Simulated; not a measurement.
Consider KNdTe2 (R-3m).

The structure is trigonal, space group R-3m (No. 166). Conventional cell: a = 4.578 Å, b = 4.578 Å, c = 24.439 Å, α = 90.00°, β = 90.00°, γ = 120.00°. K has 6 Te at 3.52 Å nearest. Nd has 6 Te at 3.17 Å nearest. Te has 3 Nd at 3.17 Å and 3 K at 3.52 Å nearest. Farther neighbours and most contacts between anions are not listed.

```xyz
4
Lattice="-3.6242 -6.8615 3.6242 -3.6242 -3.6242 6.8615 -6.8615 -3.6242 3.6242" Properties=species:S:1:pos:R:3 pbc="T T T"
K    -7.0549   -7.0549    7.0549
Nd    0.0000    0.0000    0.0000
Te   -3.6904   -3.6904    3.6904
Te  -10.4194  -10.4194   10.4194
```

The cell and positions come from the Crystallography Open Database and are kept as given unless a step says otherwise. Spin-orbit coupling is left out unless a run names it. PAW set soft_2, made with PBE.

A constrained-RPA run (non-magnetic LDA; Nd f, bands v2 to c5, 4×4×4 mesh, medium accuracy) builds 7 functions on bands 0.53 eV wide, with 3.0 electrons in the window. The bare on-site interaction is 24.4 eV and the bare J 0.65 eV.

Estimate U, U′ and J.

On the Nd f shell, U = 3.31 eV (14 % of the bare value), U′ = 2.31 eV, J = 0.49 eV.

The parent state is non-magnetic and the interaction static (zero frequency); U depends on the window and the orbitals, so it belongs to this model alone.

Measured cost: 25 min on 4 threads of Arm Neoverse V1, shared host (SCF and constrained RPA, LDA, KNdTe2, 4 atoms, k-mesh 8×8×8, cutoff 420 eV, screening k-mesh 4×4×4).

[Paths, hosts, dates, memory and timing lines, banners, echoed tables and standing remarks are left out of the program output.]

[Logs are printed without paths, hosts, clocks, repeated set-up lines and the standing remarks that a program may print on its own settings, such as how far it seeks lower states.]

[Runs of the session that timed out or met a known fault of the program may be left out.]

[Hosts, paths, dates, database ids (printed as entryN), source tags and the programs' standing remarks are cut or masked in the printed files.]
